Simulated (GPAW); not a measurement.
The O K edge of atom 5 in Ag2O3 (Pn-3m), with 4 Ag at 2.12 Å (tetrahedral, site symmetry -42m), was computed in 3 ways: excited-electron core hole (neutral cell), half core hole and no core hole. Program and functional: GPAW, PBE, Gaussian full width 0.9 eV up to 4 eV, rising linearly to 3.5 eV at 25 eV; cells of 10 and 20 atoms (the run without a hole in the smaller).

Each run is counted from its own lowest empty level or Fermi level and scaled to a mean of 1 over its first 20 eV.

| E (eV) | run 1 | run 2 | run 3 |
| --- | --- | --- | --- |
| -2.0 | 0.00 | 0.00 | 0.00 |
| -1.5 | 0.00 | 0.00 | 0.00 |
| -1.0 | 0.04 | 0.04 | 0.05 |
| -0.5 | 0.90 | 0.92 | 0.84 |
| 0.0 | 4.77 | 4.56 | 3.17 |
| 0.5 | 6.70 | 5.39 | 2.61 |
| 1.0 | 2.19 | 1.49 | 0.49 |
| 1.5 | 0.15 | 0.09 | 0.02 |
| 2.0 | 0.00 | 0.00 | 0.00 |
| 2.5 | 0.01 | 0.01 | 0.01 |
| 3.0 | 0.05 | 0.04 | 0.06 |
| 3.5 | 0.18 | 0.12 | 0.21 |
| 4.0 | 0.45 | 0.38 | 0.59 |
| 4.5 | 0.81 | 0.75 | 1.00 |
| 5.0 | 0.96 | 1.02 | 1.09 |
| 5.5 | 0.63 | 0.80 | 0.62 |
| 6.0 | 0.29 | 0.36 | 0.26 |
| 6.5 | 0.28 | 0.25 | 0.37 |
| 7.0 | 0.55 | 0.52 | 0.85 |
| 7.5 | 0.95 | 0.98 | 1.41 |
| 8.0 | 1.30 | 1.36 | 1.76 |
| 8.5 | 1.52 | 1.61 | 1.88 |
| 9.0 | 1.51 | 1.65 | 1.71 |
| 9.5 | 1.24 | 1.38 | 1.29 |
| 10.0 | 0.88 | 0.98 | 0.88 |
| 10.5 | 0.64 | 0.68 | 0.68 |
| 11.0 | 0.55 | 0.58 | 0.69 |
| 11.5 | 0.57 | 0.62 | 0.78 |
| 12.0 | 0.62 | 0.70 | 0.88 |
| 12.5 | 0.70 | 0.78 | 0.97 |
| 13.0 | 0.79 | 0.87 | 1.07 |
| 13.5 | 0.86 | 0.95 | 1.15 |
| 14.0 | 0.91 | 1.01 | 1.21 |
| 14.5 | 0.96 | 1.06 | 1.29 |
| 15.0 | 1.03 | 1.13 | 1.39 |
| 15.5 | 1.11 | 1.24 | 1.52 |
| 16.0 | 1.19 | 1.33 | 1.58 |
| 16.5 | 1.23 | 1.36 | 1.54 |
| 17.0 | 1.18 | 1.29 | 1.38 |
| 17.5 | 1.05 | 1.14 | 1.18 |
| 18.0 | 0.91 | 0.98 | 1.01 |
| 18.5 | 0.81 | 0.86 | 0.91 |
| 19.0 | 0.75 | 0.80 | 0.87 |
| 19.5 | 0.71 | 0.76 | 0.84 |
| 20.0 | 0.66 | 0.72 | 0.80 |
| 20.5 | 0.60 | 0.67 | 0.76 |
| 21.0 | 0.56 | 0.63 | 0.74 |
| 21.5 | 0.56 | 0.63 | 0.79 |
| 22.0 | 0.61 | 0.68 | 0.89 |
| 22.5 | 0.71 | 0.78 | 1.04 |
| 23.0 | 0.82 | 0.91 | 1.18 |
| 23.5 | 0.94 | 1.03 | 1.30 |
| 24.0 | 1.03 | 1.13 | 1.38 |
| 24.5 | 1.08 | 1.18 | 1.40 |
| 25.0 | 1.10 | 1.20 | 1.38 |
| 25.5 | 1.09 | 1.19 | 1.33 |
| 26.0 | 1.05 | 1.14 | 1.26 |
| 26.5 | 0.99 | 1.08 | 1.16 |
| 27.0 | 0.91 | 1.00 | 1.06 |
| 27.5 | 0.83 | 0.91 | 0.96 |
| 28.0 | 0.74 | 0.81 | 0.85 |
| 28.5 | 0.65 | 0.72 | 0.76 |
| 29.0 | 0.58 | 0.64 | 0.68 |
| 29.5 | 0.52 | 0.57 | 0.62 |
| 30.0 | 0.48 | 0.52 | 0.58 |
| 30.5 | 0.45 | 0.49 | 0.56 |
| 31.0 | 0.44 | 0.47 | 0.56 |
| 31.5 | 0.44 | 0.47 | 0.57 |
| 32.0 | 0.45 | 0.49 | 0.60 |

**Question.** Which run is which?

Run 1: no core hole (area from −2 to 6 eV 9.0, main maxima 0.4 eV (7.00), 4.9 eV (0.97), 8.7 eV (1.54) and 16.5 eV (1.23)). Run 2: half core hole (area from −2 to 6 eV 7.9, main maxima 0.3 eV (5.98), 5.1 eV (1.02), 8.8 eV (1.67) and 16.4 eV (1.36)). Run 3: excited-electron core hole (neutral cell) (area from −2 to 6 eV 5.4, main maxima 0.2 eV (3.51), 4.8 eV (1.13), 8.5 eV (1.88) and 16.1 eV (1.58)). With each curve scaled to its own mean, the area from −2 to 6 eV with the hole is 5.4 against 9.0, and the centre of weight from −1 to 20 eV moves by +2.0 eV (first and strongest maxima below 20 eV: 0.4 eV (7.00), 8.7 eV (1.54) and 16.5 eV (1.23) without the hole, 0.2 eV (3.51), 8.5 eV (1.88) and 16.1 eV (1.58) with it): the near-edge weight falls against the higher-lying part.

Wall times in the study that this comes from, which may hold more runs than are used here (GPAW, PBE, Ag2O3, cutoff 500 eV), all on 4 MPI ranks of Arm Neoverse V2, shared host:

| run | atoms | k-mesh | spectrum's k-mesh | empty bands | core hole | wall time |
| --- | --- | --- | --- | --- | --- | --- |
| SCF | 10 | 5×5×5 | – | – | – | 22 s |
| core-level spectrum | 10 | 7×7×7 | 4×4×4 | 73 | – | 87 s |
| core-level spectrum | 20 | 4×4×4 | 4×4×4 | 143 | XCH | 6.9 min |
| core-level spectrum | 20 | 4×4×4 | 4×4×4 | 143 | HCH | 6.8 min |

[Hosts, paths, dates, database ids (printed as entryN), source tags and the programs' standing remarks are cut or masked in the printed files.]

[Lists of maxima count a maximum above −3 eV only where it reaches 4 % of the highest in the window and stands out from its surroundings by 2 % of it (1.5 % where it reaches 55 %); shoulders and weaker maxima are passed over, and of the rest the first, up to two pre-edge ones and the few strongest are named.]
